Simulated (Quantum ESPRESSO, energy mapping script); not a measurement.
## VS2 monolayer: exchange couplings from total energies

Wanted: the magnetic order of VS2 monolayer, its couplings and an estimate of its ordering temperature, by LDA+U (1.6 eV), QE, GBRV.

Calculated with Quantum ESPRESSO 7.5; LDA with U = 1.6 eV on V d, ortho-atomic projectors; plane waves, U on orthogonalised atomic orbitals unless named otherwise, collinear spin, no spin–orbit coupling.

### Step 1. Set-up

The cell holds 3 atoms: 1 V and 2 S. Its edges and angles: a = 3.188 Å, b = 3.188 Å, c = 17.962 Å, α = 90.0°, β = 90.0°, γ = 120.0°. It derives from VS2. one layer cut from the bulk crystal, unrelaxed, 15 A of vacuum. Vacuum lies along c.

The cell comes from a database of computed structures, and need not be the one that the compound takes in experiment.

The U corrects the self-interaction that lets semilocal functionals spread d and f electrons too far. Its value here is typed, not computed. These runs use Quantum ESPRESSO.

### Step 2. Which atoms carry moments

One run in the crystal's own cell, under PBE with U = 2.4 eV on V d, ortho-atomic projectors, Quantum ESPRESSO with GBRV potentials, shows which elements keep a moment. Transition or f elements with 0.3 μB or more enter the spin model; moments induced on other atoms do not.

File pw.in:

```
&control
  calculation = 'scf'
  prefix = 'pw'
  outdir = './tmp/'
  pseudo_dir = './pseudo/'
  verbosity = 'low'
/
&system
  ibrav = 0
  nat = 3
  ntyp = 2
  ecutwfc = 45
  ecutrho = 360
  nbnd = 22
  occupations = 'smearing'
  smearing = 'fd'
  degauss = 0.00367493
  nspin = 2
  starting_magnetization(1) = 0.1538
/
&electrons
  conv_thr = 7.5e-09
  electron_maxstep = 120
  mixing_beta = 0.3
  mixing_mode = 'plain'
/
ATOMIC_SPECIES
  V 50.9415 V.upf
  S 32.0600 S.upf
CELL_PARAMETERS angstrom
  3.18781779 0.00000000 0.00000000
  -1.59390889 2.76073119 0.00000000
  0.00000000 0.00000000 17.96166500
ATOMIC_POSITIONS crystal
  V 0.33333300 0.66666700 0.50000000
  S 0.66666633 0.33333367 0.58244400
  S 0.66666633 0.33333367 0.41755600
K_POINTS automatic
  9 9 1 0 0 0
HUBBARD {ortho-atomic}
U V-3d 2.4
```

Command:

```sh
OMP_NUM_THREADS=1 mpirun -n 4 pw.x -nk 4 -in pw.in > pw.out
```

The program printed:

```text
Program PWSCF v.7.5 starts
[...]
unit-cell volume          =    1066.7455 (a.u.)^3
     number of atoms/cell      =            3
[...]
number of electrons       =        25.00
     number of Kohn-Sham states=           22
     kinetic-energy cutoff     =      45.0000  Ry
     charge density cutoff     =     360.0000  Ry
     scf convergence threshold =      7.5E-09
[...]
Exchange-correlation=  SLA  PW   PBX  PBC
[...]
Hubbard projectors: ortho-atomic
     Hubbard parameters of DFT+U (Dudarev formulation) in eV:
[...]
atomic species   magnetization
[...]
12 Sym. Ops. (no inversion) found
[...]
number of k points=    12  Fermi-Dirac smearing, width (Ry)=  0.0037
[...]
Number of occupied Hubbard levels =    3.0000
     Atomic wfc used for Hubbard projectors are orthogonalized
[...]
iteration #  1     ecut=    45.00 Ry     beta= 0.30
[...]
Number of occupied Hubbard levels =    3.4276
[...]
total energy              =    -193.23638838 Ry
     estimated scf accuracy    <       0.18601911 Ry
     total magnetization       =     1.00 Bohr mag/cell
     absolute magnetization    =     1.98 Bohr mag/cell
     iteration #  2     ecut=    45.00 Ry     beta= 0.30
[...]
total energy              =    -193.24386891 Ry
     estimated scf accuracy    <       0.18900474 Ry
     total magnetization       =     1.01 Bohr mag/cell
     absolute magnetization    =     2.01 Bohr mag/cell
     iteration #  3     ecut=    45.00 Ry     beta= 0.30
[...]
total energy              =    -193.26994841 Ry
     estimated scf accuracy    <       0.03959809 Ry
     total magnetization       =     1.00 Bohr mag/cell
     absolute magnetization    =     1.79 Bohr mag/cell
[...]
total energy              =    -193.27681837 Ry
[...]
iteration # 14     ecut=    45.00 Ry     beta= 0.30
[...]
total energy              =    -193.27681838 Ry
     estimated scf accuracy    <       0.00000001 Ry
     total magnetization       =     1.00 Bohr mag/cell
     absolute magnetization    =     1.66 Bohr mag/cell
     iteration # 15     ecut=    45.00 Ry     beta= 0.30
[...]
Magnetic moment per site  (integrated on atomic sphere of radius R)
     atom   1 (R=0.306)  charge= 10.6986  magn=  1.0656
     atom   2 (R=0.306)  charge=  3.9959  magn= -0.1266
     atom   3 (R=0.306)  charge=  3.9959  magn= -0.1266
     End of self-consistent calculation
     =================== HUBBARD OCCUPATIONS ===================
     ------------------------ ATOM    1 ------------------------
     Tr[ns(  1)] (up, down, total) =   2.58394  1.21325  3.79719
     Atomic magnetic moment for atom   1 =   1.37069
     SPIN  1
     eigenvalues:
       0.480  0.480  0.511  0.511  0.602
     eigenvectors (columns):
       0.000 -0.000 -0.000 -0.000  1.000
      -0.144  0.990 -0.000 -0.000  0.000
[...]
occupation matrix ns (before diag.):
[...]
SPIN  2
     eigenvalues:
[...]
eigenvectors (columns):
[...]
occupation matrix ns (before diag.):
[...]
0.000 -0.000  0.000  0.186 -0.000
       0.000 -0.000  0.000 -0.000  0.186
     Number of occupied Hubbard levels =    3.7972
 ------ SPIN UP ------------
          k = 0.0000 0.0000 0.0000 (  5437 PWs)   bands (ev):
   -66.2849 -40.1306 -40.1306 -39.9943 -15.2261 -13.8256  -6.5446  -3.5517
    -3.5517  -2.5101  -2.3879  -2.3879  -1.4317   1.3169   1.3169   1.4251
     1.4251   4.1115   4.5569   5.0186   5.6303   6.7384
          k = 0.0000 0.1283 0.0000 (  5469 PWs)   bands (ev):
   -66.2832 -40.1468 -40.1344 -39.9913 -15.0581 -13.7153  -6.3691  -3.9107
[...]
1.4807   4.3773   4.7920   5.3543   6.1554   6.9639
          k = 0.0000 0.2566 0.0000 (  5487 PWs)   bands (ev):
[...]
1.7934   5.0439   5.4672   6.0201   6.8922   7.5731
[...]
------ SPIN DOWN ----------
[...]
k = 0.2222 0.5132 0.0000 (  5397 PWs)   bands (ev):
[...]
2.8001   5.3509   7.1356   7.9069   8.4642   9.0939
          k = 0.3333 0.5774 0.0000 (  5436 PWs)   bands (ev):
   -65.0414 -39.0059 -38.9864 -38.7879 -13.2465 -12.5934  -5.6374  -5.3828
    -5.2974  -4.3334  -4.1652  -2.4435   0.2427   1.6568   1.7882   2.3169
     2.8821   5.3028   6.4392   8.5314   9.2150   9.4656
     the Fermi energy is    -1.1603 ev
!    total energy              =    -193.27681840 Ry
     estimated scf accuracy    <          2.2E-09 Ry
     smearing contrib. (-TS)   =      -0.00000636 Ry
     internal energy E=F+TS    =    -193.27681204 Ry
     The total energy is F=E-TS. E is the sum of the following terms:
     one-electron contribution =    -926.36325059 Ry
     hartree contribution      =     463.41415230 Ry
     xc contribution           =     -36.54272020 Ry
     ewald contribution        =     306.03065306 Ry
     Hubbard energy            =       0.18435339 Ry
     total magnetization       =     1.00 Bohr mag/cell
     absolute magnetization    =     1.66 Bohr mag/cell
     convergence has been achieved in  15 iterations
=------------------------------------------------------------------------------=
   JOB DONE.
=------------------------------------------------------------------------------=
```

Elapsed: 25 s, on 4 MPI ranks of Arm Neoverse V2, shared host; peak memory 0.87 GiB; 1.7 min of CPU time.

Spin moment in the sphere by atom:

```tsv
atom	spin moment in the sphere (μB)
V1	1.07
S2	-0.13
S3	-0.13
```

The run ends ferromagnetic; V carries the moments.

### Step 3. Parallel start in cell A (6 atoms)

The parallel order is the zero of energy for this cell and mesh.

The potential files are GBRV's for LDA; pw.x takes the functional from them.

File pw.in:

```
&control
  calculation = 'scf'
  prefix = 'pw'
  outdir = './tmp/'
  pseudo_dir = './pseudo/'
  verbosity = 'low'
/
&system
  ibrav = 0
  nat = 6
  ntyp = 2
  ecutwfc = 45
  ecutrho = 360
  nbnd = 39
  occupations = 'smearing'
  smearing = 'fd'
  degauss = 0.00367493
  nspin = 2
  starting_magnetization(1) = 0.1538
/
&electrons
  conv_thr = 1.5e-08
  electron_maxstep = 120
  mixing_beta = 0.3
  mixing_mode = 'plain'
/
ATOMIC_SPECIES
  V 50.9415 V.upf
  S 32.0600 S.upf
CELL_PARAMETERS angstrom
  3.18781779 0.00000000 0.00000000
  -3.18781779 5.52146237 0.00000000
  0.00000000 0.00000000 17.96166500
ATOMIC_POSITIONS crystal
  V 0.33333300 0.33333350 0.50000000
  V 0.33333300 0.83333350 0.50000000
  S 0.66666633 0.16666683 0.58244400
  S 0.66666633 0.66666683 0.58244400
  S 0.66666633 0.16666683 0.41755600
  S 0.66666633 0.66666683 0.41755600
K_POINTS automatic
  10 5 1 0 0 0
HUBBARD {ortho-atomic}
U V-3d 1.6
```

The program printed:

```text
[banner, memory and clock lines left out]
Program PWSCF v.7.5 starts
[...]
unit-cell volume          =    2133.4909 (a.u.)^3
     number of atoms/cell      =            6
[...]
number of electrons       =        50.00
     number of Kohn-Sham states=           39
     kinetic-energy cutoff     =      45.0000  Ry
     charge density cutoff     =     360.0000  Ry
     scf convergence threshold =      1.5E-08
[...]
Exchange-correlation=  SLA  PZ   NOGX NOGC
[...]
Hubbard projectors: ortho-atomic
     Hubbard parameters of DFT+U (Dudarev formulation) in eV:
[...]
atomic species   magnetization
[...]
4 Sym. Ops. (no inversion) found
[...]
number of k points=    18  Fermi-Dirac smearing, width (Ry)=  0.0037
[...]
Number of occupied Hubbard levels =    6.0000
     Atomic wfc used for Hubbard projectors are orthogonalized
[...]
iteration #  1     ecut=    45.00 Ry     beta= 0.30
[...]
Number of occupied Hubbard levels =    7.1204
[...]
total energy              =    -386.60222024 Ry
     estimated scf accuracy    <       0.30052566 Ry
     total magnetization       =     2.00 Bohr mag/cell
     absolute magnetization    =     3.51 Bohr mag/cell
     iteration #  2     ecut=    45.00 Ry     beta= 0.30
[...]
total energy              =    -386.60590865 Ry
     estimated scf accuracy    <       0.23213858 Ry
     total magnetization       =     2.00 Bohr mag/cell
     absolute magnetization    =     3.36 Bohr mag/cell
     iteration #  3     ecut=    45.00 Ry     beta= 0.30
[...]
total energy              =    -386.63756719 Ry
     estimated scf accuracy    <       0.08781156 Ry
     total magnetization       =     2.00 Bohr mag/cell
     absolute magnetization    =     3.07 Bohr mag/cell
     iteration #  4     ecut=    45.00 Ry     beta= 0.30
[...]
total energy              =    -386.64869244 Ry
     estimated scf accuracy    <       0.00998688 Ry
     total magnetization       =     2.00 Bohr mag/cell
     absolute magnetization    =     3.07 Bohr mag/cell
     iteration #  5     ecut=    45.00 Ry     beta= 0.30
[...]
total energy              =    -386.65107603 Ry
     estimated scf accuracy    <       0.00499032 Ry
     total magnetization       =     1.99 Bohr mag/cell
     absolute magnetization    =     2.92 Bohr mag/cell
     iteration #  6     ecut=    45.00 Ry     beta= 0.30
[...]
total energy              =    -386.65141597 Ry
     estimated scf accuracy    <       0.00137089 Ry
     total magnetization       =     1.99 Bohr mag/cell
     absolute magnetization    =     2.86 Bohr mag/cell
     iteration #  7     ecut=    45.00 Ry     beta= 0.30
[...]
total energy              =    -386.65173925 Ry
     estimated scf accuracy    <       0.00067807 Ry
     total magnetization       =     1.99 Bohr mag/cell
     absolute magnetization    =     2.85 Bohr mag/cell
     iteration #  8     ecut=    45.00 Ry     beta= 0.30
[...]
total energy              =    -386.65194392 Ry
     estimated scf accuracy    <       0.00011741 Ry
     total magnetization       =     1.99 Bohr mag/cell
     absolute magnetization    =     2.76 Bohr mag/cell
     iteration #  9     ecut=    45.00 Ry     beta= 0.30
[...]
total energy              =    -386.65195956 Ry
     estimated scf accuracy    <       0.00010918 Ry
     total magnetization       =     1.99 Bohr mag/cell
     absolute magnetization    =     2.73 Bohr mag/cell
     iteration # 10     ecut=    45.00 Ry     beta= 0.30
[...]
total energy              =    -386.65201306 Ry
     estimated scf accuracy    <       0.00000731 Ry
     total magnetization       =     1.99 Bohr mag/cell
     absolute magnetization    =     2.68 Bohr mag/cell
     iteration # 11     ecut=    45.00 Ry     beta= 0.30
[...]
total energy              =    -386.65201493 Ry
     estimated scf accuracy    <       0.00000442 Ry
     total magnetization       =     1.99 Bohr mag/cell
     absolute magnetization    =     2.67 Bohr mag/cell
     iteration # 12     ecut=    45.00 Ry     beta= 0.30
[...]
total energy              =    -386.65201685 Ry
     estimated scf accuracy    <       0.00000248 Ry
     total magnetization       =     1.99 Bohr mag/cell
     absolute magnetization    =     2.66 Bohr mag/cell
     iteration # 13     ecut=    45.00 Ry     beta= 0.30
[...]
total energy              =    -386.65201723 Ry
     estimated scf accuracy    <       0.00000012 Ry
     total magnetization       =     1.99 Bohr mag/cell
     absolute magnetization    =     2.66 Bohr mag/cell
     iteration # 14     ecut=    45.00 Ry     beta= 0.30
[...]
total energy              =    -386.65201732 Ry
[...]
-0.000 -0.000  0.000 -0.000 -1.000
       0.000 -1.000 -0.000  0.000  0.000
      -1.000 -0.000 -0.000  0.000  0.000
       0.000  0.000 -0.000  1.000 -0.000
       0.000  0.000 -1.000 -0.000 -0.000
     occupation matrix ns (before diag.):
       0.564 -0.000 -0.000  0.000  0.000
      -0.000  0.470  0.000  0.000  0.000
      -0.000  0.000  0.470  0.000  0.000
       0.000  0.000  0.000  0.505 -0.000
[...]
SPIN  2
     eigenvalues:
[...]
eigenvectors (columns):
[...]
occupation matrix ns (before diag.):
[...]
------------------------ ATOM    2 ------------------------
     Tr[ns(  2)] (up, down, total) =   2.51319  1.32769  3.84087
     Atomic magnetic moment for atom   2 =   1.18550
     SPIN  1
     eigenvalues:
[...]
eigenvectors (columns):
[...]
occupation matrix ns (before diag.):
[...]
SPIN  2
     eigenvalues:
[...]
eigenvectors (columns):
[...]
occupation matrix ns (before diag.):
       0.110 -0.000 -0.000 -0.000  0.000
      -0.000  0.396  0.000  0.000  0.000
      -0.000  0.000  0.396  0.000  0.000
      -0.000  0.000  0.000  0.213 -0.000
       0.000  0.000  0.000 -0.000  0.213
     Number of occupied Hubbard levels =    7.6818
 ------ SPIN UP ------------
          k = 0.0000 0.0000 0.0000 ( 10863 PWs)   bands (ev):
   -65.7095 -65.6941 -40.0082 -39.8990 -39.8655 -39.8655 -39.7869 -39.7602
   -15.4171 -14.0334 -13.5861 -12.8487  -7.0882  -6.6946  -5.9465  -5.0785
    -3.9632  -3.6688  -3.6688  -2.7751  -2.7248  -2.5799  -2.5799  -2.4809
    -2.1619  -1.4083  -0.3998  -0.1340   1.0814   1.0814   1.2416   1.2416
     1.7334   1.9448   4.0547   4.1571   4.5364   4.9153   5.4854
          k = 0.0000 0.1155 0.0000 ( 10900 PWs)   bands (ev):
   -65.7080 -65.6956 -39.9947 -39.8958 -39.8793 -39.8687 -39.7844 -39.7628
   -15.2802 -13.9433 -13.8195 -12.9945  -6.7548  -6.5531  -5.6295  -5.1487
    -3.9740  -3.8615  -3.5719  -3.2439  -2.7594  -2.6840  -2.6186  -2.2904
    -2.2631  -1.4819  -0.2641  -0.0714   0.7952   0.8333   1.0420   1.2221
     1.5048   1.9011   4.2883   4.6659   4.7251   5.2260   5.8862
          k = 0.0000 0.2309 0.0000 ( 10926 PWs)   bands (ev):
   -65.7042 -65.6994 -39.9593 -39.9152 -39.8875 -39.8771 -39.7777 -39.7695
   -14.8953 -14.3488 -13.6901 -13.3333  -6.1933  -6.0858  -5.3083  -4.8426
[...]
1.5105   1.7589   4.8293   5.2649   5.4112   5.8019   6.0718
          k = 0.1000 0.0577 0.0000 ( 10886 PWs)   bands (ev):
[...]
1.4844   1.8710   4.2883   4.4077   4.7251   5.2260   5.8863
          k = 0.1000 0.1732 0.0000 ( 10909 PWs)   bands (ev):
[...]
1.4624   1.8797   4.6716   5.0894   5.2974   5.6487   6.5076
          k = 0.1000 0.2887 0.0000 ( 10906 PWs)   bands (ev):
[...]
1.7349   1.7349   5.3263   5.3263   5.7730   5.7731   6.3322
          k = 0.2000 0.1155 0.0000 ( 10876 PWs)   bands (ev):
[...]
1.5105   1.9507   4.8293   4.9726   5.2649   5.8018   6.6264
          k = 0.2000 0.2309 0.0000 ( 10902 PWs)   bands (ev):
[...]
1.7349   1.8999   5.3263   5.7694   5.7731   6.3329   6.4595
          k = 0.2000 0.0000 0.0000 ( 10881 PWs)   bands (ev):
[...]
1.4624   1.9583   4.4943   4.6716   5.0894   5.6487   6.5566
          k = 0.3000 0.1732 0.0000 ( 10868 PWs)   bands (ev):
[...]
1.7589   1.9507   4.9727   5.4111   6.0718   6.3383   6.5337
[...]
k = 0.3000-0.0577 0.0000 ( 10863 PWs)   bands (ev):
[...]
k =-0.5000-0.2887 0.0000 ( 10852 PWs)   bands (ev):
[...]
k =-0.5000-0.1732 0.0000 ( 10842 PWs)   bands (ev):
[...]
k =-0.5000-0.0577 0.0000 ( 10818 PWs)   bands (ev):
[...]
------ SPIN DOWN ----------
[...]
k = 0.3000 0.1732 0.0000 ( 10868 PWs)   bands (ev):
[...]
k = 0.3000 0.2887 0.0000 ( 10868 PWs)   bands (ev):
[...]
k = 0.3000-0.0577 0.0000 ( 10863 PWs)   bands (ev):
[...]
k = 0.4000 0.2309 0.0000 ( 10856 PWs)   bands (ev):
[...]
k = 0.4000 0.4619 0.0000 ( 10840 PWs)   bands (ev):
[...]
2.3559   2.4784   4.7701   5.5157   6.6140   6.6313   7.0261
          k = 0.4000 0.0000 0.0000 ( 10859 PWs)   bands (ev):
[...]
2.3980   2.5639   5.0021   5.9228   6.2549   6.5352   6.6893
          k =-0.5000-0.2887 0.0000 ( 10852 PWs)   bands (ev):
[...]
2.3918   2.3918   4.3797   4.3797   6.2018   6.5225   6.5225
          k =-0.5000-0.1732 0.0000 ( 10842 PWs)   bands (ev):
[...]
-0.9140  -0.9140   0.9859   0.9859   1.3411   1.3411   1.9677   1.9677
     2.3563   2.3563   4.6553   4.6554   6.9314   7.0195   7.0195
          k =-0.5000-0.0577 0.0000 ( 10818 PWs)   bands (ev):
   -64.6877 -64.6877 -38.9931 -38.9931 -38.9260 -38.9260 -38.8231 -38.8231
   -13.6218 -13.6218 -12.8811 -12.8811  -6.2372  -6.2372  -5.5728  -5.5728
    -4.7284  -4.7284  -4.0991  -4.0991  -3.9589  -3.9589  -2.4895  -2.4895
    -0.7464  -0.7464   1.1064   1.1065   1.2811   1.2811   1.5130   1.5130
     2.4710   2.4710   5.2621   5.2621   7.0357   7.0358   7.2951
     the Fermi energy is    -1.3038 ev
!    total energy              =    -386.65201731 Ry
     estimated scf accuracy    <          1.3E-09 Ry
     smearing contrib. (-TS)   =      -0.00018765 Ry
     internal energy E=F+TS    =    -386.65182966 Ry
     The total energy is F=E-TS. E is the sum of the following terms:
     one-electron contribution =   -1853.57510814 Ry
     hartree contribution      =     927.01042454 Ry
     xc contribution           =     -72.40189338 Ry
     ewald contribution        =     612.06130756 Ry
     Hubbard energy            =       0.25343976 Ry
     total magnetization       =     1.99 Bohr mag/cell
     absolute magnetization    =     2.66 Bohr mag/cell
     convergence has been achieved in  16 iterations
```

The job ended after 2.1 min (4 MPI ranks; peak memory 1.8 GiB).

Spin moment in the sphere by atom:

```tsv
atom	spin moment in the sphere (μB)
V1	0.921
V2	0.921
S3	-0.064
S4	-0.064
S5	-0.064
S6	-0.064
```

The run ends ferromagnetic.

(Part 1 of 2 ends here.)

[Logs and program files are shortened in this print: banners, set-up blocks, solver, clock and traceback lines can be left out without a mark of their own.]

[Logs are printed without paths, hosts, clocks, repeated set-up lines and the standing remarks that a program may print on its own settings, such as how far it seeks lower states.]

[Hosts, paths, dates, database ids (printed as entryN), source tags and the programs' standing remarks are cut or masked in the printed files.]

[Where a cell is said to come from a database of computed structures, the database is the Materials Project.]
